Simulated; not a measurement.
**CaS (Oldhamite, Fm-3m): thermal expansion from first principles**

Aim: the lattice, expansion, heat capacity and bulk modulus of CaS (Oldhamite) as it warms.

What experiment has found for this phase:
- heat capacity C_P per formula unit 47.4 J/mol/K near room temperature (given in “High-Throughput Prediction of Finite-Temperature Properties using the Quasi-Harmonic Approximation”, 2016, arXiv:1603.06924)

Calculated with an electronic-structure code; DFT RPBE, scalar-relativistic, plane waves, PAW.

The database entry behind the starting cell differs from later determinations by our own check (0.1 to 0.3 % short, probably kX units), so it need not match the best structure at ambient conditions.

## 1. Starting point

It takes space group Fm-3m (No. 225, cubic). The conventional cell has a = 5.686 Å, b = 5.686 Å, c = 5.686 Å, α = 90.00°, β = 90.00°, γ = 90.00°. Ca has 6 S at 2.84 Å nearest. Nearest to S lie 6 Ca at 2.84 Å. Farther neighbours and most contacts between anions are not listed.

Coordinates:

```cif
data_structure
_symmetry_space_group_name_H-M 'P 1'
_symmetry_Int_Tables_number 1
_cell_length_a 4.0206
_cell_length_b 4.0206
_cell_length_c 4.0206
_cell_angle_alpha 60.000
_cell_angle_beta 60.000
_cell_angle_gamma 60.000
_cell_volume 45.96
loop_
_atom_site_label
_atom_site_type_symbol
_atom_site_fract_x
_atom_site_fract_y
_atom_site_fract_z
_atom_site_occupancy
Ca1 Ca 0.00000 0.00000 0.00000 1
S2 S 0.50000 0.50000 0.50000 1
```

## 2. A first coarse run

A cheap single point shows whether the cell is a metal or an insulator and how far it is from rest; that sets the k-mesh and the occupations of what follows.

input.yaml reads:

```yaml
crystal:
  lattice:
    - [0.0, 2.843, 2.843]
    - [2.843, 0.0, 2.843]
    - [2.843, 2.843, 0.0]
  atoms:
    - { symbol: Ca, position: [0.0, 0.0, 0.0] }
    - { symbol: S, position: [0.5, 0.5, 0.5] }
kpoints:
  mp_grid: { grid: [6, 6, 6] }
hamiltonian:
  xc: rpbe
scf:
  occupations: { method: gaussian, width: 0.1 }
output:
  forces: true
  stress: true
  eigenvalues: true
```

Run with:

```sh
dft run input.yaml --threads 4 --pin off --max-ram 8192MiB --backend cpu --events-out ev --progress --plain --runs-dir out
```

Numbers of over 12 decimals in the logs are rounded to 6 here.

The log of the run:

```text
Engine: dft, aarch64-unknown-linux-gnu
Pseudopotentials: kind: paw
Pseudopotential: Ca, paw, valence charge 10, recommended cutoff 420 eV (normal), Ca.paw
Pseudopotential: S, paw, valence charge 6, recommended cutoff 420 eV (normal), S.paw
Functional definition: RPBE
  parameter kappa = 0.804
  parameter beta = 0.066725
  exchange = rpbe_x(kappa = kappa, mu = beta*pi^2/3)
  correlation = pbe_c(beta = beta)
Crystal: 2 atoms, lattice volume = 45.958 Å³
Basis set: ecut = 420 eV, 893 PW (Γ), exchange–correlation on 54×54×54 points (8 copies of the dense FFT grid, shifted against one another)
Bands: 12, of which v1, the nominal top of the filled ones, is band 8 counted from 1 (7 counted from 0)
Symmetry: 48 space group operations
Space group: Fm-3m (ITA 225), of the structure as read, at distance tolerance 3.6e-5 Å
k-points: 16 of 216
Non-local potential: Ca, projectors of the file, l = 0: 3, l = 1: 2, l = 2: 2
Non-local potential: S, projectors of the file, l = 0: 2, l = 1: 2, l = 2: 2
PAW form: soft (Blöchl's): semilocal exchange-correlation on the pseudo side does not see the compensation charge
PAW frozen core: Ca, regenerated for the run's functional, and the local potential with it (the file was generated under x = pbe(κ = 0.804, μ = 0.219515), c = pbe(β = 0.066725))
PAW frozen core: S, regenerated for the run's functional, and the local potential with it (the file was generated under x = pbe(κ = 0.804, μ = 0.219515), c = pbe(β = 0.066725))
PAW one-centre angular grid: Ca, 110 points (default); XC on 64 Gauss nodes
PAW one-centre angular grid: S, 110 points (default); XC on 64 Gauss nodes
Initial density: superposition of atomic densities (neutral atoms: chi_scale 0, normalization atom), corrected by the library's trained network
Initial wavefunctions: pseudopotential atomic-orbital guess
Functional: x = rpbe, c = pbe(β = 0.066725)
SCF iter   1: F=—  HF=-2730.973805 eV  |F-HF|=—  |Δ(HF+E_count)|=         —  Δρ=2.38e-3  dr2=2.82e-3  ethr=1.77e-3  ⟨swp⟩=6.5  Hψ=1304  notcnv=0
preconditioner: auto → none  [insulator: Δε(μ)=2.495 eV  Ē_g=16.445 eV  σ=0.100 eV  W_gap=1.00  n_scr=14 (ndim 8)  ℏωp=20.5 eV  f_vac=0.000  D(μ)=0.00/eV (n_scr^D=0)  ε∞_Penn≈2.6]
SCF iter   2: F=—  HF=-2730.973730 eV  |F-HF|=—  |Δ(HF+E_count)|=   7.55e-5  Δρ=1.34e-3  dr2=5.21e-4  ethr=1.76e-5  ⟨swp⟩=2.1  Hψ=389  notcnv=0
SCF iter   3: F=—  HF=-2730.973721 eV  |F-HF|=—  |Δ(HF+E_count)|=   9.34e-6  Δρ=6.18e-4  dr2=1.04e-4  ethr=3.26e-6  ⟨swp⟩=2.5  Hψ=280  notcnv=0
SCF iter   4: F=—  HF=-2730.973762 eV  |F-HF|=—  |Δ(HF+E_count)|=   4.19e-5  Δρ=1.73e-4  dr2=1.44e-5  ethr=6.49e-7  ⟨swp⟩=1.0  Hψ=192  notcnv=0
SCF iter   5: F=—  HF=-2730.973817 eV  |F-HF|=—  |Δ(HF+E_count)|=   5.50e-5  Δρ=2.84e-5  dr2=6.10e-7  ethr=9.00e-8  ⟨swp⟩=2.4  Hψ=245  notcnv=0
SCF iter   6: F=-2730.973817 eV  HF=-2730.973817 eV  |F-HF|=1.72e-9  |Δ(HF+E_count)|=   4.41e-8  Δρ=2.67e-6  dr2=2.89e-9  ethr=6.25e-10  ⟨swp⟩=6.3  Hψ=997  notcnv=0
SCF 1 converged in 6 iterations: F = -2730.973817 eV  dr2 = 2.89e-9
  greatest PAW one-centre occupation: 0.995 electrons in one spin orbital (limit 2), on the Ca atom at site 0 (counted from 0), in its partial waves of l = 0
SCF converged after 6 iterations
Free energy (F): -2730.973817 eV
Harris-Foulkes:  -2730.973817 eV  (|F-HF|=1.72e-9)
Internal energy: -2730.973817 eV  (E = F + TS)
E sigma→0 (E₀):  -2730.973817 eV
Fermi energy:    7.359806 eV
--- Per-component energies (eV) ---
  E_band       = -132.525338
  E_kinetic    = 387.130890
  E_local      = -820.802295  (includes V_loc(G=0)·N_el)
  E_nonlocal   = 90.176861
  E_hartree    = 270.369609
  E_xc         = -237.038816
  E_vxc        = -261.212314  (∫ρ·V_xc dr)
  E_paw        = -1465.588160  (= ΣΔE_a)
  E_vpaw       = -68.556390  (= ΣTr[D̂ρ^β])
  E_aug_tail   = -0.000004  (compensation charges beyond the density's cutoff)
  E_ewald      = -955.134092
  E_core_change = -0.087810  (= ΣΔE_core)
  E_smearing   = -0.000000  (= −TS)
  E_closure    = 0.000000  (closes the sum)
  Σ components = -2730.973817   (vs F -2730.973817, Δ=0.00e0)
--- Forces (eV/Å), atoms counted from 1 ---
  atom   1  Ca    -0.00000000    -0.00000000    -0.00000000
  atom   2  S      0.00000000     0.00000000    -0.00000000
  max |Σ_I F_I| component: 4.47e-30 eV/Å
--- Stress (GPa, compression-positive) ---
        3.042161      -0.000000       0.000000
       -0.000000       3.042161      -0.000000
        0.000000      -0.000000       3.042161
  P = ⅓ Tr σ = 3.0422 GPa (30.422 kbar)
--- Band table (eV; the first three rows and the last of 16) ---
  k-point 0: bands = [... 4 lower, -5.1948, 6.1223, 6.1223, 6.1223, 10.3884, 10.3884, 10.3884, 10.5007]
  k-point 1: bands = [... 4 lower, -5.0106, 5.1050, 5.7606, 5.7606, 10.4197, 10.7741, 10.7741, 11.6369]
  k-point 2: bands = [... 4 lower, -4.6112, 3.6735, 5.2057, 5.2057, 10.7880, 11.6994, 11.6994, 12.9372]
  k-point 15: bands = [... 4 lower, -4.4887, 4.0860, 4.7376, 4.7586, 9.8996, 12.1117, 12.1278, 12.7240]
```

It took 0.36 s on 4 threads of Arm Neoverse V2, shared host; peak memory 0.26 GiB.

In the SCF lines HF is the Harris–Foulkes energy and dr2 the Hartree energy of the density residual, in eV; the loop may stop once dr2 is under the threshold and the program's other checks hold. Hψ counts applications of the Hamiltonian.

This step gave:

```yaml
pressure: 3.042 GPa
gap_on_the_k_mesh: 2.475 eV
volume_per_atom: 22.98 Å³
```

The start is under 3.0 GPa at this level and looks like an insulator or semiconductor on this mesh.

## 3. Relaxation

The vibrations must be taken about the equilibrium of this functional, not about the starting cell, so the structure is relaxed.

input.yaml, the sections that differ from step 2:

```yaml
kpoints:
  mp_grid: { grid: [8, 8, 8] }
scf:
  occupations: { method: gaussian, width: 0.02 }
output:
  forces: true
  stress: true
  eigenvalues: true
  write_density: true
  write_potential: true
  elf: true
  volumetric_format: npy
relax:
  adjacent_minimum: "off"
  f_tol: 0.005
  max_steps: 80
  cell: { stress_tol: 0.05 }
# crystal, hamiltonian: as in step 2
```

The log of the run:

```text
[...]
Crystal: 2 atoms, lattice volume = 45.958 Å³
Basis set: ecut = 420 eV, 893 PW (Γ), exchange–correlation on 54×54×54 points (8 copies of the dense FFT grid, shifted against one another)
Bands: 12, of which v1, the nominal top of the filled ones, is band 8 counted from 1 (7 counted from 0)
Symmetry: 48 space group operations
[...]
k-points: 29 of 512
[...]
SCF iter   1: F=—  HF=-2730.974345 eV  |F-HF|=—  |Δ(HF+E_count)|=         —  Δρ=2.37e-3  dr2=2.72e-3  ethr=1.77e-3  ⟨swp⟩=7.6  Hψ=2518  notcnv=0
[...]
SCF iter   6: F=-2730.974246 eV  HF=-2730.974246 eV  |F-HF|=3.00e-9  |Δ(HF+E_count)|=   2.95e-9  Δρ=2.25e-6  dr2=9.46e-10  ethr=3.83e-10  ⟨swp⟩=5.8  Hψ=1929  notcnv=0
SCF 1 converged in 6 iterations: F = -2730.974246 eV  dr2 = 9.46e-10
[...]
relax step   1: F+E_penalty+E_count = -2730.97424557 eV  Δ(F+E_penalty+E_count) = +0.000e0 eV  max|allowed force component| = 2.399e-30 eV/Å  Δτ_max = 0.0000 Å  P = +3.036 GPa  Ω = 45.958 Å³  (6 SCF iters, dr2 threshold 1.00e-7 eV, accepted)
Crystal: 2 atoms, lattice volume = 49.726 Å³
Basis set: ecut = 420 eV, 941 PW (Γ), exchange–correlation on 54×54×54 points (8 copies of the dense FFT grid, shifted against one another)
[...]
iter 1 solved again at ethr=4.82e-5 eV; its pass at ethr=3.10e-3 eV (dr2=7.72e-3 eV) is discarded
[...]
SCF iter   6: F=-2730.991432 eV  HF=-2730.991432 eV  |F-HF|=1.74e-8  |Δ(HF+E_count)|=   2.18e-6  Δρ=3.56e-6  dr2=8.64e-9  ethr=1.25e-9  ⟨swp⟩=10.2  Hψ=2603  notcnv=0
SCF 2 converged in 6 iterations: F = -2730.991432 eV  dr2 = 8.64e-9
relax step   2: F+E_penalty+E_count = -2730.99143233 eV  Δ(F+E_penalty+E_count) = -1.719e-2 eV  max|allowed force component| = 9.532e-31 eV/Å  Δτ_max = 0.0000 Å  P = -1.274 GPa  Ω = 49.726 Å³  energy of the carried Pulay correction = -1.951e-4 eV  (6 SCF iters, dr2 threshold 2.00e-7 eV, accepted)
Crystal: 2 atoms, lattice volume = 48.550 Å³
[...]
SCF iter   5: F=-2730.996647 eV  HF=-2730.996647 eV  |F-HF|=1.50e-7  |Δ(HF+E_count)|=   2.18e-6  Δρ=1.30e-5  dr2=1.06e-7  ethr=1.25e-9  ⟨swp⟩=6.4  Hψ=2080  notcnv=0
SCF 3 converged in 5 iterations: F = -2730.996647 eV  dr2 = 1.06e-7
relax step   3: F+E_penalty+E_count = -2730.99664681 eV  Δ(F+E_penalty+E_count) = -5.214e-3 eV  max|allowed force component| = 2.991e-30 eV/Å  Δτ_max = 0.0000 Å  P = -0.106 GPa  Ω = 48.550 Å³  energy of the carried Pulay correction = -1.358e-4 eV  (5 SCF iters, dr2 threshold 2.00e-7 eV, accepted)
[...]
relax step   4: F+E_penalty+E_count = -2730.99668523 eV  Δ(F+E_penalty+E_count) = -3.841e-5 eV  max|allowed force component| = 3.106e-30 eV/Å  Δτ_max = 0.0000 Å  P = -0.004 GPa  Ω = 48.454 Å³  energy of the carried Pulay correction = -1.309e-4 eV  (4 SCF iters, dr2 threshold 2.82e-8 eV, accepted)
Basis set: ecut = 420 eV, 941 PW (Γ), exchange–correlation on 60×60×60 points (8 copies of the dense FFT grid, shifted against one another)
[...]
SCF iter   1: F=—  HF=-2730.996818 eV  |F-HF|=—  |Δ(HF+E_count)|=         —  Δρ=5.33e-5  dr2=1.90e-7  ethr=6.72e-7  ⟨swp⟩=2.8  Hψ=3374  notcnv=0
eigensolver tolerance schedule: the retry pair's looser diagonalisation over-reported the residual by 563.74 of it (diagonalisation noise at 0.14 of the residual, at the tolerance the schedule requests for it); recorded, not acted on — ethr = c·dr2/N_el stays at c = 1.0e-1
[...]
SCF iter   2: F=—  HF=-2730.996826 eV  |F-HF|=—  |Δ(HF+E_count)|=   7.47e-6  Δρ=2.62e-5  dr2=4.90e-8  ethr=1.19e-9  ⟨swp⟩=2.0  Hψ=577  notcnv=0
[...]
SCF iter   7: F=-2730.996826 eV  HF=-2730.996826 eV  |F-HF|=0.00e0  |Δ(HF+E_count)|=  8.19e-12  Δρ=3.28e-8  dr2=5.95e-13  ethr=1.00e-12  ⟨swp⟩=5.4  Hψ=1257  notcnv=0
SCF 5 converged in 7 iterations: F = -2730.996826 eV  dr2 = 5.95e-13
relax step   5: F+E_penalty+E_count = -2730.99682611 eV  Δ(F+E_penalty+E_count) = -1.409e-4 eV  max|allowed force component| = 2.991e-30 eV/Å  Δτ_max = 0.0000 Å  P = -0.004 GPa  Ω = 48.454 Å³  stress off target by 3.58e-3 GPa  SCF on the basis re-selected at this cell (its energy is not comparable with the rows above)  (7 SCF iters)
basis re-selected at this cell: Δ(F+E_penalty+E_count) = -1.409e-4 eV, ΔP = +0.001 GPa vs the last step (what re-selecting the basis moved, of the pressure what is left beyond the Pulay correction that the steps carried, after the strain that the cell walked since its last selection, with what the two solves' SCF thresholds leave and, on support functions, any second-order correction that the steps lacked; it is no measure of the basis error at this ecutwfc). The dense FFT grid was sized anew with the basis: this SCF ran on 30×30×30 points, the steps before it on 27×27×27, so part of this shift can come from that change (see relax.cell in the input reference). [rest of the remark cut]
SCF converged after 7 iterations
Free energy (F): -2730.996826 eV
[...]
Internal energy: -2730.996826 eV  (E = F + TS)
E sigma→0 (E₀):  -2730.996826 eV
Fermi energy:    6.884431 eV
[...]
--- Stress (GPa, compression-positive) ---
       -0.003581      -0.000000      -0.000000
       -0.000000      -0.003581      -0.000000
        0.000000      -0.000000      -0.003581
  P = ⅓ Tr σ = -0.0036 GPa (-0.036 kbar)
--- Band table (eV; the first three rows and the last of 29) ---
  k-point 0: bands = [... 4 lower, -5.5571, 5.5912, 5.5912, 5.5912, 9.6495, 9.8565, 9.8565, 9.8565]
  k-point 1: bands = [... 4 lower, -5.4637, 4.9823, 5.3929, 5.3929, 9.8193, 10.0666, 10.0666, 10.4114]
  k-point 2: bands = [... 4 lower, -5.2272, 3.9003, 4.9950, 4.9950, 9.9493, 10.6007, 10.6007, 11.6623]
  k-point 28: bands = [... 4 lower, -4.8996, 3.9304, 3.9304, 4.1662, 10.4558, 10.4558, 11.5206, 11.8572]
--- Relaxed structure (4 steps of the walk, 4 accepted, 1 SCFs on fresh bases) ---
  F+E_penalty+E_count = -2730.99682611 eV   max|allowed force component| = 2.991e-30 eV/Å   (the final SCF, on the basis selected at the relaxed cell)
  cell:  # Å, volume = 48.4537 Å³
    - [0, 2.893559, 2.893559]
    - [2.893559, 0, 2.893559]
    - [2.893559, 2.893559, 0]
  atoms:
    - { symbol: Ca, position: [0, 0, 0] }
    - { symbol: S, position: [0.5, 0.5, 0.5] }
```

Wall time 2.1 s (4 threads); peak memory 0.3 GiB.

The steps of the relaxation:

```tsv
step	energy less that of the first step (eV)	largest force component (eV/Å)	pressure (GPa)	volume (Å³)
1	0.0000	0.0000	3.04	45.96
2	-0.0172	0.0000	-1.27	49.73
3	-0.0224	0.0000	-0.11	48.55
4	-0.0224	0.0000	0.00	48.45
5*	-0.0226	0.0000	0.00	48.45
```

Relaxation steps marked * repeat the geometry before them on a plane-wave basis chosen anew for their cell, so energy and pressure can jump there.

Forces are held to the 48 operations that the run works with; a distortion that breaks them can't arise in this run.

```tsv
conventional cell, symmetrised	before	after	change
a (Å)	5.686	5.787	+1.8 %
b (Å)	5.686	5.787	+1.8 %
c (Å)	5.686	5.787	+1.8 %
volume (Å³/atom)	22.98	24.23	+5.4 %
```

The relaxed structure:

```cif
data_structure
_symmetry_space_group_name_H-M 'P 1'
_symmetry_Int_Tables_number 1
_cell_length_a 4.0921
_cell_length_b 4.0921
_cell_length_c 4.0921
_cell_angle_alpha 60.000
_cell_angle_beta 60.000
_cell_angle_gamma 60.000
_cell_volume 48.45
loop_
_atom_site_label
_atom_site_type_symbol
_atom_site_fract_x
_atom_site_fract_y
_atom_site_fract_z
_atom_site_occupancy
Ca1 Ca 0.00000 0.00000 0.00000 1
S2 S 0.50000 0.50000 0.50000 1
```

This step gave:

| Property | Result |
| --- | --- |
| pressure | -0.003581 GPa |
| gap on the k-mesh | 2.586 eV |
| volume per atom | 24.23 Å³ |

Valence density in the ac plane of the conventional cell at fractional y = 0.000, with atoms of Ca and S within 0.2 Å of it. It is the smooth field of the valence electrons, not physical close to the nuclei.

Ten steps, logarithmic in the rise over the least value, from '0' (0.1 e/Å³) to '9' (6.4 e/Å³), each cell a mean:
```
9852246556532479
7631235665421257
4310123444310024
2100012222100012
3320001221000123
5532013564201345
5653136887412456
3553247998622465
5653247998522465
6542125776312356
4431002443101234
2210001221000122
2100012333200012
6420134555320135
8741245656531368
9862246535532479
```
Columns run along a (5.8 Å), rows up along c (5.8 Å), edges of the conventional cell, whose origin can differ from the input's. Atoms in or near the plane, at fractional coordinates: Ca at (0.00, 0.00), Ca at (0.50, 0.50), S at (0.50, 0.00), S at (0.00, 0.50).

ELF in the ac plane of the conventional cell at fractional y = 0.000, with atoms of Ca and S within 0.2 Å of it. It is the smooth field of the valence electrons, not physical close to the nuclei.

Values, 16 rows by 16 columns, each cell a mean:
```
0.82 0.85 0.59 0.14 0.50 0.83 0.79 0.41 0.27 0.67 0.85 0.72 0.20 0.34 0.79 0.83
0.82 0.71 0.32 0.08 0.45 0.79 0.85 0.79 0.77 0.84 0.84 0.66 0.17 0.17 0.57 0.79
0.38 0.24 0.07 0.05 0.30 0.64 0.79 0.83 0.84 0.82 0.73 0.47 0.11 0.05 0.17 0.34
0.21 0.19 0.15 0.09 0.13 0.30 0.45 0.50 0.51 0.48 0.38 0.18 0.08 0.11 0.17 0.20
0.73 0.70 0.58 0.32 0.09 0.05 0.08 0.14 0.15 0.11 0.06 0.05 0.18 0.47 0.66 0.72
0.85 0.85 0.79 0.58 0.15 0.07 0.32 0.59 0.63 0.47 0.17 0.06 0.38 0.73 0.84 0.85
0.57 0.77 0.85 0.70 0.19 0.24 0.71 0.85 0.84 0.80 0.47 0.11 0.48 0.82 0.84 0.67
0.11 0.57 0.85 0.73 0.21 0.38 0.82 0.82 0.79 0.84 0.63 0.15 0.51 0.84 0.77 0.27
0.27 0.67 0.85 0.72 0.20 0.34 0.79 0.83 0.82 0.85 0.59 0.14 0.50 0.83 0.79 0.41
0.77 0.84 0.84 0.66 0.17 0.17 0.57 0.79 0.82 0.71 0.32 0.08 0.45 0.79 0.85 0.79
0.84 0.82 0.73 0.47 0.11 0.05 0.17 0.34 0.38 0.24 0.07 0.05 0.30 0.64 0.79 0.83
0.51 0.48 0.38 0.18 0.08 0.11 0.17 0.20 0.21 0.19 0.15 0.09 0.13 0.30 0.45 0.50
0.15 0.11 0.06 0.05 0.18 0.47 0.66 0.72 0.73 0.70 0.58 0.32 0.09 0.05 0.08 0.14
0.63 0.47 0.17 0.06 0.38 0.73 0.84 0.85 0.85 0.85 0.79 0.58 0.15 0.07 0.32 0.59
0.84 0.80 0.47 0.11 0.48 0.82 0.84 0.67 0.57 0.77 0.85 0.70 0.19 0.24 0.71 0.85
0.79 0.84 0.63 0.15 0.51 0.84 0.77 0.27 0.11 0.57 0.85 0.73 0.21 0.38 0.82 0.82
```
Columns run along a (5.8 Å), rows up along c (5.8 Å), edges of the conventional cell, whose origin can differ from the input's. Atoms in or near the plane, at fractional coordinates: Ca at (0.00, 0.00), Ca at (0.50, 0.50), S at (0.50, 0.00), S at (0.00, 0.50).

Electrostatic potential energy in the ac plane of the conventional cell at fractional y = 0.000, with atoms of Ca and S within 0.2 Å of it. With pseudopotentials it is smooth inside the atoms' cores, unlike the true potential.

Ten even steps from '_' (-57 eV) to '@' (9 eV), each cell a mean:
```
__::**@@@@%%++======##@@@@%%==__
--++%%@@@@@@##++++**@@@@@@%%##==
##%%@@@@@@@@@@%%%%@@@@@@@@@@%%%%
@@@@@@@@@@@@@@@@@@@@@@@@@@@@@@@@
@@@@@@@@@@@@@@@@%%@@@@@@@@@@@@@@
##%%@@@@@@@@%%****##%%@@@@@@@@##
==++%%@@@@%%++::..==##@@@@@@**==
++==##@@@@##--____..**%%@@%%++==
====##@@@@%%==____::**@@@@%%++==
++**@@@@@@%%##==--++%%@@@@@@##++
%%@@@@@@@@@@%%%%##%%@@@@@@@@@@%%
@@@@@@@@@@@@@@@@@@@@@@@@@@@@@@@@
%%@@@@@@@@@@@@@@@@@@@@@@@@@@@@@@
**##%%@@@@@@@@####%%@@@@@@@@%%**
..==##@@@@@@**====++%%@@@@%%++::
__..**%%@@%%++==++==##@@@@##--__
```
Columns run along a (5.8 Å; values clipped at the 3rd and 97th percentile), rows up along c (5.8 Å), edges of the conventional cell, whose origin can differ from the input's. Atoms in or near the plane, at fractional coordinates: Ca at (0.00, 0.00), Ca at (0.50, 0.50), S at (0.50, 0.00), S at (0.00, 0.50).

The relaxation ends with a pressure of 0.00 GPa.

## 4. Tight relaxation

The thresholds are tightened for a last relaxation ahead of the phonons, and where mesh or smearing change with them the cell follows.

input.yaml reads:

```yaml
crystal:
  lattice:
    - [0.0, 2.893559135, 2.893559135]
    - [2.893559135, 0.0, 2.893559135]
    - [2.893559135, 2.893559135, 0.0]
  atoms:
    - { symbol: Ca, position: [0.0, 0.0, 0.0] }
    - { symbol: S, position: [0.5, 0.5, 0.5] }
kpoints:
  mp_grid: { grid: [8, 8, 8] }
hamiltonian:
  xc: rpbe
scf:
  occupations: { method: fixed }
output:
  forces: true
  stress: true
  eigenvalues: true
relax:
  adjacent_minimum: "off"
  f_tol: 0.001
  max_steps: 60
  cell: { stress_tol: 0.01 }
```

The log of the run:

```text
[...]
Crystal: 2 atoms, lattice volume = 48.454 Å³
Basis set: ecut = 420 eV, 941 PW (Γ), exchange–correlation on 60×60×60 points (8 copies of the dense FFT grid, shifted against one another)
Bands: 12, of which v1, the nominal top of the filled ones, is band 8 counted from 1 (7 counted from 0)
Symmetry: 48 space group operations
[...]
k-points: 29 of 512
[...]
k-point 28: bands = [... 4 lower, -4.8996, 3.9304, 3.9304, 4.1662, 10.4558, 10.4558, 11.5206, 11.8572]
--- Relaxed structure (1 steps of the walk, 1 accepted, 1 SCFs on fresh bases) ---
[...]
cell:  # Å, volume = 48.4537 Å³
    - [0.0, 2.893559135, 2.893559135]
    - [2.893559135, 0.0, 2.893559135]
    - [2.893559135, 2.893559135, 0.0]
  atoms:
    - { symbol: Ca, position: [0.0, 0.0, 0.0] }
    - { symbol: S, position: [0.5, 0.5, 0.5] }
[key lines of the parts left out:]
SCF converged after 9 iterations
Free energy (F): -2730.996826 eV
Fermi energy:    5.591233 eV
P = ⅓ Tr σ = -0.0036 GPa (-0.036 kbar)
```

The job ended after 0.94 s (4 threads; peak memory 0.3 GiB).

Little changed from the start: no atom moved by 0.005 Å and no cell edge by 0.1 %.

This step gave:

| Item | Value |
| --- | --- |
| pressure | -0.003580 GPa |

The residual pressure is -0.0036 GPa, small enough for phonons.

(Continued in part 2 of 2.)

[Logs are printed without paths, hosts, clocks, repeated set-up lines and the standing remarks that a program may print on its own settings, such as how far it seeks lower states.]

[Hosts, paths, dates, database ids (printed as entryN), source tags and the programs' standing remarks are cut or masked in the printed files.]

[A step with changed settings may run another functional than the one named; its input shows which.]
